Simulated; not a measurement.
## Screening in SnS2 (P-3m1)

Aim: the electronic dielectric constant of SnS2 (P-3m1) by perturbation theory, a sum over states and the RPA step of G0W0.

Calculated with an electronic-structure code; linear response on PBE, plane waves, PAW.

## Step 1: Set-up

It takes space group P-3m1 (No. 164, trigonal). Conventional cell: a = 3.646 Å, b = 3.646 Å, c = 5.893 Å, α = 90.00°, β = 90.00°, γ = 120.00°. Nearest to Sn lie 6 S at 2.58 Å. Nearest to S lie 3 Sn at 2.58 Å. Farther neighbours and most contacts between anions are not listed.

Geometry: measured lattice cell, ions relaxed with PBE; the structure entry is the Materials Project's. The runs that relaxed it are not among those shown. The default PAW set here is soft_2. Its files were made with PBE.

## Step 2: Response to a homogeneous field

The response to a uniform field gives ε∞, a yardstick for the screening that GW builds on its mesh.

This step: dielectric response by perturbation theory, PBE, plane waves, PAW.

File input.yaml:

```yaml
crystal:
  lattice:
    - [3.6456, 0.0, 0.0]
    - [-1.8228, 3.157182, 0.0]
    - [0.0, 0.0, 5.8934]
  atoms:
    - { symbol: Sn, position: [0.0, 0.0, 0.0] }
    - { symbol: S, position: [0.3333333333, 0.6666666667, 0.252241485] }
    - { symbol: S, position: [0.6666666667, 0.3333333333, 0.747758515] }
kpoints:
  mp_grid: { grid: [6, 6, 4] }
hamiltonian:
  xc: pbe
scf:
  occupations: { method: fixed }
dielectric: {}
```

Started as:

```
$ dft run input.yaml --threads 3 --pin off --max-ram 92160MiB --backend cuda --events-out ev --progress --plain --runs-dir out --devices 1 --max-vram 13GiB
```

Numbers of over 12 decimals in the logs are rounded to 6 here.

The log of the run:

```text
GPUs: using 1 of 1 available (devices: 1).
Engine: dft, x86_64-unknown-linux-gnu
Pseudopotentials: kind: paw
Pseudopotential: Sn, paw, valence charge 14, recommended cutoff 420 eV (normal), Sn.paw
Pseudopotential: S, paw, valence charge 6, recommended cutoff 420 eV (normal), S.paw
Functional definition: PBE
  parameter kappa = 0.804
  parameter beta = 0.066725
  exchange = pbe_x(kappa = kappa, mu = beta*pi^2/3)
  correlation = pbe_c(beta = beta)
device memory: the entry about to start is reckoned to put 1.2 GiB on a device that reports 55.9 GiB free (of which the cap on the GPU budget leaves the run 13.0 GiB)
GPU FFT provider: cuFFT
GPU libraries: cuBLAS 13.8.2, cuFFT 12.4.0, cuSOLVER 12.3.4
Crystal: 3 atoms, lattice volume = 67.832 Å³
Basis set: ecut = 420 eV, 1315 PW (Γ), exchange–correlation on 50×50×80 points (8 copies of the dense FFT grid, shifted against one another)
Bands: 17, of which v1, the nominal top of the filled ones, is band 13 counted from 1 (12 counted from 0)
Symmetry: 12 space group operations
k-points: 47 of 144 (irreducible under 2 space group operations, time reversal used)
Non-local potential: Sn, projectors of the file, l = 0: 2, l = 1: 2, l = 2: 2, l = 3: 2
Non-local potential: S, projectors of the file, l = 0: 2, l = 1: 2, l = 2: 2
PAW form: soft (Blöchl's): semilocal exchange-correlation on the pseudo side does not see the compensation charge
PAW one-centre angular grid: Sn, 590 points (default); XC on 64 Gauss nodes
PAW one-centre angular grid: S, 110 points (default); XC on 64 Gauss nodes
Initial density: superposition of atomic densities (neutral atoms: chi_scale 0, normalization atom), corrected by the library's trained network
Initial wavefunctions: pseudopotential atomic-orbital guess
GPU buffer pool allocated for 25000 grid points (all kernels)
GPU transforms: local potential and band sums: pruned to the plane-wave sphere, on 25×25×40
Functional: x = pbe(κ = 0.804, μ = 0.219515), c = pbe(β = 0.066725)
SCF iter   1: F=—  HF=-7829.408848 eV  |F-HF|=—  |Δ(HF+E_count)|=         —  Δρ=1.09e-3  dr2=6.13e-4  ethr=1.77e-3  ⟨swp⟩=5.0  Hψ=3768  notcnv=0  defer=86
preconditioner: auto → Resta (q_TF=auto, 2.325 Å⁻¹)  ε∞=3.0  [insulator: Δε(μ)=1.452 eV  Ē_g=16.057 eV  n_scr=22 (ndim 8)  ℏωp=23.0 eV  f_vac=0.022  ε∞_Penn≈3.0]
SCF iter   2: F=—  HF=-7829.408397 eV  |F-HF|=—  |Δ(HF+E_count)|=   4.50e-4  Δρ=5.91e-4  dr2=2.39e-4  ethr=2.36e-6  ⟨swp⟩=2.0  Hψ=1883  notcnv=0  defer=91
SCF iter   3: F=—  HF=-7829.408587 eV  |F-HF|=—  |Δ(HF+E_count)|=   1.90e-4  Δρ=3.74e-4  dr2=6.77e-5  ethr=9.19e-7  ⟨swp⟩=2.0  Hψ=1507  notcnv=0  defer=91
SCF iter   4: F=—  HF=-7829.408558 eV  |F-HF|=—  |Δ(HF+E_count)|=   2.92e-5  Δρ=1.52e-4  dr2=1.18e-5  ethr=2.60e-7  ⟨swp⟩=2.0  Hψ=1043  notcnv=0  defer=87
SCF iter   5: F=—  HF=-7829.408539 eV  |F-HF|=—  |Δ(HF+E_count)|=   1.88e-5  Δρ=4.42e-5  dr2=2.35e-6  ethr=4.55e-8  ⟨swp⟩=2.0  Hψ=1410  notcnv=0  defer=4
SCF iter   6: F=—  HF=-7829.408553 eV  |F-HF|=—  |Δ(HF+E_count)|=   1.36e-5  Δρ=2.21e-5  dr2=3.64e-7  ethr=9.02e-9  ⟨swp⟩=2.1  Hψ=978  notcnv=0
SCF iter   7: F=—  HF=-7829.408553 eV  |F-HF|=—  |Δ(HF+E_count)|=   1.11e-7  Δρ=5.16e-6  dr2=1.85e-8  ethr=1.40e-9  ⟨swp⟩=2.0  Hψ=1410  notcnv=0
SCF iter   8: F=—  HF=-7829.408553 eV  |F-HF|=—  |Δ(HF+E_count)|=   6.36e-9  Δρ=7.88e-7  dr2=4.64e-10  ethr=7.13e-11  ⟨swp⟩=2.0  Hψ=1410  notcnv=0
SCF iter   9: F=-7829.408553 eV  HF=-7829.408553 eV  |F-HF|=1.27e-11  |Δ(HF+E_count)|=  6.82e-11  Δρ=1.67e-7  dr2=1.86e-11  ethr=1.00e-12  ⟨swp⟩=4.9  Hψ=3424  notcnv=0
SCF 1 converged in 9 iterations: F = -7829.408553 eV  dr2 = 1.86e-11
  greatest PAW one-centre occupation: 0.993 electrons in one spin orbital (limit 2), on the Sn atom at site 0 (counted from 0), in its partial waves of l = 2
the response reads at least the filled bands of the reference SCF and the lowest empty band at each k-point, and that SCF's band table does not vouch for those bands. The notice of the band table in this run's record says why
device memory: the entry about to start is reckoned to put 0.1 GiB on a device that reports 57.2 GiB free (of which the cap on the GPU budget leaves the run 13.0 GiB)
device memory: the entry about to start is reckoned to put 0.9 GiB on a device that reports 57.2 GiB free (of which the cap on the GPU budget leaves the run 13.0 GiB)
DFPT response loops at Γ: preconditioner auto → Resta (q_TF=auto, 2.325 Å⁻¹)  ε∞=6.4 (no band partly filled); β = 1.00, the filter's whole step (`scf.mixing.beta` (0.50) is not read by the response loops at its default; to damp them type it under 1.00, their step now; it binds the ground state too); Broyden in place of MSR1
── the response to a field inside a basis, on 10×10×6 k-points: an SCF that follows is theirs, and a resumed run solves both again ──
device memory: the entry about to start is reckoned to put 0.3 GiB on a device that reports 45.1 GiB free (of which the cap on the GPU budget leaves the run 13.0 GiB)
GPU FFT provider: cuFFT
GPU libraries: cuBLAS 13.8.2, cuFFT 12.4.0, cuSOLVER 12.3.4
Bands: 14, of which v1, the nominal top of the filled ones, is band 13 counted from 1 (12 counted from 0)
k-points: 165 of 600 (irreducible under 4 space group operations)
Initial density: handed on by an earlier stage of this run
Initial wavefunctions: pseudopotential atomic-orbital guess (no wavefunctions were taken with the density)
GPU buffer pool allocated for 25000 grid points (all kernels)
GPU transforms: band sums: pruned to the plane-wave sphere, on 25×25×40
Eigensolver: Dense (165 Hₖ)
SCF iter   1: F=—  HF=-7829.411739 eV  |F-HF|=—  |Δ(HF+E_count)|=         —  Δρ=1.68e-4  dr2=1.87e-5  ethr=1.00e-1
preconditioner: auto → Resta (q_TF=auto, 2.325 Å⁻¹)  ε∞=3.9  [insulator: Δε(μ)=1.441 eV  Ē_g=13.439 eV  n_scr=22 (ndim 8)  ℏωp=23.0 eV  f_vac=0.022  ε∞_Penn≈3.9]
SCF iter   2: F=—  HF=-7829.411737 eV  |F-HF|=—  |Δ(HF+E_count)|=   1.84e-6  Δρ=8.52e-5  dr2=3.28e-6  ethr=7.21e-8
SCF iter   3: F=—  HF=-7829.411737 eV  |F-HF|=—  |Δ(HF+E_count)|=   6.01e-7  Δρ=2.44e-5  dr2=3.05e-7  ethr=1.26e-8
SCF iter   4: F=-7829.411737 eV  HF=-7829.411737 eV  |F-HF|=1.35e-8  |Δ(HF+E_count)|=   1.33e-7  Δρ=3.84e-6  dr2=1.27e-8  ethr=1.17e-9
SCF 1 converged in 4 iterations: F = -7829.411737 eV  dr2 = 1.27e-8
device memory: the entry about to start is reckoned to put 0.1 GiB (of the 0.2 GiB reckoned in all, the device holds 0.1 GiB already) on a device that reports 37.2 GiB free (of which the cap on the GPU budget leaves the run 12.9 GiB)
device memory: the entry about to start is reckoned to put 2.0 GiB on a device that reports 37.0 GiB free (of which the cap on the GPU budget leaves the run 12.9 GiB)
DFPT response loops at Γ: preconditioner auto → Resta (q_TF=auto, 2.325 Å⁻¹)  ε∞=6.5 (no band partly filled); β = 1.00, the filter's whole step (`scf.mixing.beta` (0.50) is not read by the response loops at its default; to damp them type it under 1.00, their step now; it binds the ground state too); Broyden in place of MSR1
SCF converged after 9 iterations
Free energy (F): -7829.408553 eV
Harris-Foulkes:  -7829.408553 eV  (|F-HF|=1.27e-11)
Internal energy: -7829.408553 eV  (E = F + TS)
E sigma→0 (E₀):  -7829.408553 eV
Fermi energy:    6.525411 eV
--- Per-component energies (eV) ---
  E_band       = -118.125679
  E_kinetic    = 400.960390
  E_local      = -1575.139938  (includes V_loc(G=0)·N_el)
  E_nonlocal   = 27.064379
  E_hartree    = 836.497825
  E_xc         = -574.902156
  E_vxc        = -269.018141  (∫ρ·V_xc dr)
  E_paw        = -5343.277725  (= ΣΔE_a)
  E_vpaw       = -374.987966  (= ΣTr[D̂ρ^β])
  E_aug_tail   = 0.000003  (compensation charges beyond the density's cutoff)
  E_ewald      = -1600.611332
  E_smearing   = -0.000000  (= −TS)
  E_closure    = 0.000000  (closes the sum)
  Σ components = -7829.408553   (vs F -7829.408553, Δ=0.00e0)
--- Band table (eV; the first three rows and the last of 47) ---
  k-point 0: bands = [... 9 lower, 5.9462, 6.2068, 6.2068, 6.5254, 8.4561, 10.2356, 11.9968, 11.9968]
  k-point 1: bands = [... 9 lower, 5.8910, 5.8910, 6.2874, 6.2874, 9.1697, 10.2753, 11.8610, 11.8610]
  k-point 2: bands = [... 9 lower, 5.8525, 5.8525, 6.3517, 6.3517, 9.6553, 10.3035, 11.7338, 11.7338]
  k-point 46: bands = [... 9 lower, 3.4811, 3.9611, 5.4163, 6.1103, 8.9186, 11.8079, 12.8826, 13.0515]
--- Dielectric response (ions clamped): 3 representative field directions + reference, inside a basis on a mesh of 600 k-points (Σ response iterations 18) ---
  ε∞ (high-frequency dielectric tensor):
        8.579672     0.000000     0.000000
        0.000000     8.579672     0.000000
        0.000000     0.000000     6.331123
  Born effective charges Z* (e; rows j = field, columns β = displacement):
    site 0:
         4.90509   -0.00000   -0.00000
        -0.00000    4.90509   -0.00000
        -0.00000   -0.00000    1.87344
    site 1:
        -2.45254   -0.00000    0.00000
         0.00000   -2.45254    0.00000
         0.00000    0.00000   -0.93672
    site 2:
        -2.45254    0.00000    0.00000
        -0.00000   -2.45254    0.00000
         0.00000    0.00000   -0.93672
  Z* charge neutrality: 2.892e-3 e pre-enforcement
  solved inside a basis spanned on kpoints, on 10×10×6 k-points, its susceptibility summed on 12×12×8: ε∞ is read to err by 4.4e-2, Z* by 4.0e-2 e (field_mesh: kpoints solves on kpoints); Z* is corrected for what the basis lacks
```

Run time: 42 s. Hardware: 1 × NVIDIA H100 80GB HBM3 (shared by 6 runs) with 3 threads of AMD EPYC 7R13 (Zen 3), shared host; peak memory 2 GiB.

Reading the cycles: dr2 is the Hartree energy of the density residual (eV), the measure of convergence; HF is the Harris–Foulkes estimate of the energy, which meets the free energy F at convergence.

This step gave:

```
stated error of ε∞ : 0.044
```

One over ε∞ averages 0.13, under the quarter of exact exchange in PBE0, which by this rule of thumb may open the gap too far.

High-frequency dielectric tensor:

```
8.58 0.00 0.00
0.00 8.58 0.00
0.00 0.00 6.33
```

Born effective charge (e), principal values of the symmetric part by kind of site:

```tsv
atom	atoms with these values	low	middle	high	mean
Sn1	1	1.87	4.91	4.91	3.89
S2	2	-2.45	-2.45	-0.94	-1.95
```

In full for S2:

```
-2.45  0.00  0.00
 0.00 -2.45  0.00
 0.00  0.00 -0.94
```

## Step 3: Independent-particle spectrum

The independent-particle spectrum shows where the oscillator strength lies, before excitons and local fields.

This step: independent-particle optics on PBE, plane waves, PAW.

input.yaml, the sections that differ from step 2:

```yaml
kpoints:
  mp_grid: { grid: [12, 12, 4] }
scf:
  occupations: { method: fixed }
  n_extra_bands: 46
output:
  optics: { e_range: [0, 25], de: 0.1, sigma: 0.2 }
# crystal, hamiltonian: as in step 2
# dielectric: removed
```

The log of the run:

```text
[...]
GPUs: using 1 of 1 available (devices: 1).
[...]
GPU FFT provider: cuFFT
GPU libraries: cuBLAS 13.8.2, cuFFT 12.4.0, cuSOLVER 12.3.4
Crystal: 3 atoms, lattice volume = 67.832 Å³
Basis set: ecut = 420 eV, 1315 PW (Γ)
Bands: 59, of which v1, the nominal top of the filled ones, is band 13 counted from 1 (12 counted from 0)
[... 1 set-up line as in the run before ...]
[...]
k-points: 69 of 576
[...]
GPU buffer pool allocated for 25000 grid points (all kernels)
[...]
SCF iter   1: F=—  HF=-7829.415026 eV  |F-HF|=—  |Δ(HF+E_count)|=         —  Δρ=1.15e-3  dr2=6.79e-4  ethr=1.77e-3  ⟨swp⟩=4.9  Hψ=14435  notcnv=0  defer=3030
[...]
SCF iter   9: F=-7829.414707 eV  HF=-7829.414707 eV  |F-HF|=9.09e-13  |Δ(HF+E_count)|=  9.09e-12  Δρ=4.06e-8  dr2=1.17e-12  ethr=1.00e-12  ⟨swp⟩=16.1  Hψ=37242  notcnv=0
SCF 1 converged in 9 iterations: F = -7829.414707 eV  dr2 = 1.17e-12
[...]
Optics k sum: 0 of 69 k-points
Optics k sum: 4 of 69 k-points
[...]
Optics k sum: 69 of 69 k-points
[...]
SCF converged after 9 iterations
Free energy (F): -7829.414707 eV
[...]
Internal energy: -7829.414707 eV  (E = F + TS)
E sigma→0 (E₀):  -7829.414707 eV
Fermi energy:    6.549912 eV
[...]
--- Band table (eV; the first three rows and the last of 69) ---
  k-point 0: bands = [... 9 lower, 5.9439, 6.2043, 6.2043, 6.5233, 8.4547, 10.2346, 11.9961, 11.9961, ... 42 higher]
  k-point 1: bands = [... 9 lower, 5.8887, 5.8887, 6.2849, 6.2849, 9.1683, 10.2744, 11.8604, 11.8604, ... 42 higher]
  k-point 2: bands = [... 9 lower, 5.8502, 5.8502, 6.3492, 6.3492, 9.6538, 10.3025, 11.7331, 11.7331, ... 42 higher]
  k-point 68: bands = [... 9 lower, 2.4935, 2.9738, 6.1859, 6.1859, 9.5302, 11.8045, 11.8045, 13.5501, ... 42 higher]
```

Run time: 34 s. Hardware: 1 × NVIDIA H100 80GB HBM3 (shared by 6 runs) with 3 threads; peak memory 1.4 GiB; 93 s of CPU time.

Numbers from this step:

* ε∞ without local fields (xx, yy, zz): 9.143, 9.143, 8.690
* electrons in the f-sum (xx, yy, zz): 21.93, 21.93, 21.93
* bands in the explicit sum (the static value is completed to all bands): 59

The sum gives ε∞ = 9.14 and 8.69 without local fields.

The ε₂ has structure finer than the step of the table below, so its rows give means over 0.5 eV, whole bins alone (the curve runs from 0 to 25 eV). Peaks (eV: height): xx=yy 4.20: 15.0, 5.50: 15.8, 8.80: 6.12; zz 2.60: 7.29, 5.60: 16.5.

Independent particles, no local fields, Gaussian width 0.2 eV. Table of ε₂ by photon energy; means over each step:

```tsv
photon energy (eV)	xx=yy	zz
1.0	0	0
1.5	0.0330	0.0435
2.0	0.960	2.84
2.5	3.10	7.00
3.0	5.14	5.89
3.5	7.18	4.20
4.0	13.8	3.63
4.5	13.0	4.90
5.0	13.9	8.24
5.5	15.0	15.1
6.0	10.5	15.1
6.5	8.70	14.0
7.0	5.98	9.11
7.5	4.50	4.93
8.0	3.24	3.34
8.5	4.75	3.86
9.0	5.12	4.78
9.5	3.39	3.88
10.0	2.66	3.30
10.5	2.07	2.53
11.0	1.89	1.77
11.5	1.66	1.53
12.0	1.30	1.40
12.5	1.11	1.37
13.0	1.07	1.12
13.5	1.03	0.925
14.0	0.836	0.689
14.5	0.640	0.562
15.0	0.530	0.445
15.5	0.424	0.398
16.0	0.381	0.409
16.5	0.353	0.385
17.0	0.318	0.354
17.5	0.296	0.314
18.0	0.248	0.295
18.5	0.209	0.244
19.0	0.201	0.229
19.5	0.175	0.206
20.0	0.150	0.160
20.5	0.131	0.124
21.0	0.119	0.103
21.5	0.0996	0.104
22.0	0.0767	0.0951
22.5	0.0759	0.0858
23.0	0.0907	0.0826
23.5	0.0930	0.0760
24.0	0.0666	0.0701
24.5	0.0543	0.0695
```

Independent particles, no local fields, Gaussian width 0.2 eV. Loss function against photon energy; read off at these points:

```tsv
photon energy (eV)	xx=yy	zz
1.0	0	0
2.0	0.00644	0.0132
3.0	0.0302	0.0786
4.0	0.0420	0.0448
5.0	0.0609	0.0382
6.0	0.0951	0.0666
7.0	0.129	0.0811
8.0	0.267	0.203
9.0	0.148	0.187
10.0	0.208	0.203
11.0	0.304	0.250
12.0	0.343	0.374
13.0	0.526	0.400
14.0	0.541	0.501
15.0	0.800	0.860
16.0	1.52	1.71
17.0	2.63	2.47
18.0	3.97	3.35
18.3	4.60	3.78
18.5	4.43	4.04
19.0	3.60	3.43
20.0	2.03	2.54
21.0	0.985	0.841
22.0	0.409	0.502
23.0	0.320	0.306
24.0	0.189	0.187
25.0	0.121	0.159
```

## Step 4: RPA screening from the G0W0 run

G0W0 replaces the xc potential by the self-energy, built once from these orbitals. Only a window of levels is corrected, while the sums run over the empty bands that the input names.

This step: G0W0 on PBE, plane waves, PAW.

input.yaml, the sections that differ from step 3:

```yaml
kpoints:
  mp_grid: { grid: [6, 6, 4] }
scf:
  occupations: { method: fixed }
gw:
  n_empty_bands: 435
  ecut_chi: 200.0
  qp_bands: [v2, c2]
  qp_kpoints: band_edges
  screening: { model: contour_deformation }
# crystal, hamiltonian: as in step 3
# output: removed
```

The log of the run:

```text
GPUs: using 1 of 1 available (devices: 1).
[...]
GPU FFT provider: cuFFT
GPU libraries: cuBLAS 13.8.2, cuFFT 12.4.0, cuSOLVER 12.3.4
Crystal: 3 atoms, lattice volume = 67.832 Å³
Basis set: ecut = 420 eV, 1315 PW (Γ)
Bands: 17, of which v1, the nominal top of the filled ones, is band 13 counted from 1 (12 counted from 0)
[... 1 set-up line as in the run before ...]
[...]
k-points: 24 of 144
[...]
1    15     10.2753    -7.9555    -4.2953   -12.3630  0.7884    10.3878    10.3875  root
[...]
23    12      6.1881   -18.2315     1.9668   -15.5682  0.7301     5.4801     5.4917  root
    23    13      6.1881   -18.2315     1.9668   -15.5682  0.7301     5.4801     5.4917  root
    23    14      9.5320   -11.8486    -4.2206   -16.2970  0.7395     9.7614     9.7599  root
    23    15     11.8056    -7.6780    -4.5343   -12.3767  0.7833    11.9703    11.9700  root
[key lines of the parts left out:]
SCF converged after 7 iterations
Free energy (F): -7829.408598 eV
Fermi energy:    6.525450 eV
```

It took 60 s on 1 × NVIDIA H100 80GB HBM3 (shared by 6 runs) with 3 threads; peak memory 2.1 GiB; 94 s of CPU time.

This step gave:

```
bands summed                                 : 448
RPA ε∞ on this mesh (eigenvalues)            : 6.072, 8.590, 8.590
plane waves in the screening matrix          : 415
G0W0 gap on the mesh                         : 2.251 eV
k of the valence top                         : 0, 0, 0
k of the conduction bottom                   : 0, -0.5, 0.25
starting gap on the mesh                     : 1.453 eV
least direct G0W0 gap on the computed points : 2.650 eV
```

The gap on the mesh goes from 1.45 eV to 2.25 eV, a correction of +0.80 eV. Between the two edge states, bare exchange in place of the xc potential would open the gap by 6.28 eV, and correlation takes back 5.48 eV.

Mean over the mesh in bins of 0.25 1/Å. The static inverse dielectric function, diagonal by length of q+G:

```tsv
length of q+G (Å⁻¹)	static inverse dielectric function, diagonal
0.32	0.163
0.48	0.192
0.99	0.319
1.25	0.398
1.51	0.476
2.00	0.610
2.25	0.666
2.50	0.715
2.99	0.789
3.25	0.820
3.50	0.848
4.01	0.894
4.25	0.912
4.50	0.927
5.00	0.950
5.26	0.958
5.50	0.965
6.00	0.976
6.25	0.980
6.50	0.984
7.00	0.989
7.19	0.991
```

## Step 5: The values together

Times are wall times on 1 × NVIDIA H100 80GB HBM3 (shared by 6 runs) with 3 threads of AMD EPYC 7R13 (Zen 3), shared host, good to a factor of about two.

```tsv
method	mesh	ε∞, low	middle	high	mean	time
perturbation theory (local fields and xc kernel)	6×6×4 (response on 600 points)	6.33	8.58	8.58	7.83	42 s
sum over states (no local fields)	12×12×4	8.69	9.14	9.14	8.99	34 s
RPA with local fields, on the GW mesh	6×6×4	6.07	8.59	8.59	7.75	60 s
```

## Step 6: Outcome

```yaml
perturbation_theory_local_fields_and_xc_kernel: 6.33, 8.58, 8.58
sum_over_states_no_local_fields: 8.69, 9.14, 9.14
rpa_with_local_fields_on_the_gw_mesh: 6.07, 8.59, 8.59
```

In words: Mean Born effective charge: Sn1 3.89, S2 -1.95 e. The most distinct maxima of the ε₂ (xx=yy) lie at 4.2, 5.5 and 8.8 eV, the highest at 5.5 eV. The loss function (xx=yy) has its highest peak at 18.3 eV. The sum without local fields gives 8.99 in the mean against 7.83 by perturbation theory; local fields lower ε∞ and the xc kernel gives part of it back, though the sum also carries the error of its own mesh. The RPA values on the 6×6×4 mesh average 0.99 times those of perturbation theory (means 7.75 and 7.83, which can hide unlike anisotropies). Without the xc kernel RPA should lie a little lower, and the mean does, by little. PBE usually puts the gap too low, which tends to raise ε∞. Ions are clamped, so the lattice part of the static constant is not in these numbers.

[Paths, hosts, dates, memory and timing lines, banners, echoed tables and standing remarks are left out of the program output.]

[Logs are printed without paths, hosts, clocks, repeated set-up lines and the standing remarks that a program may print on its own settings, such as how far it seeks lower states.]

[Runs of the session that timed out or met a known fault of the program may be left out.]

[Cells called generated may have been cut or substituted from an entry of the Crystallography Open Database or the Materials Project.]

[Hosts, paths, dates, database ids (printed as entryN), source tags and the programs' standing remarks are cut or masked in the printed files.]
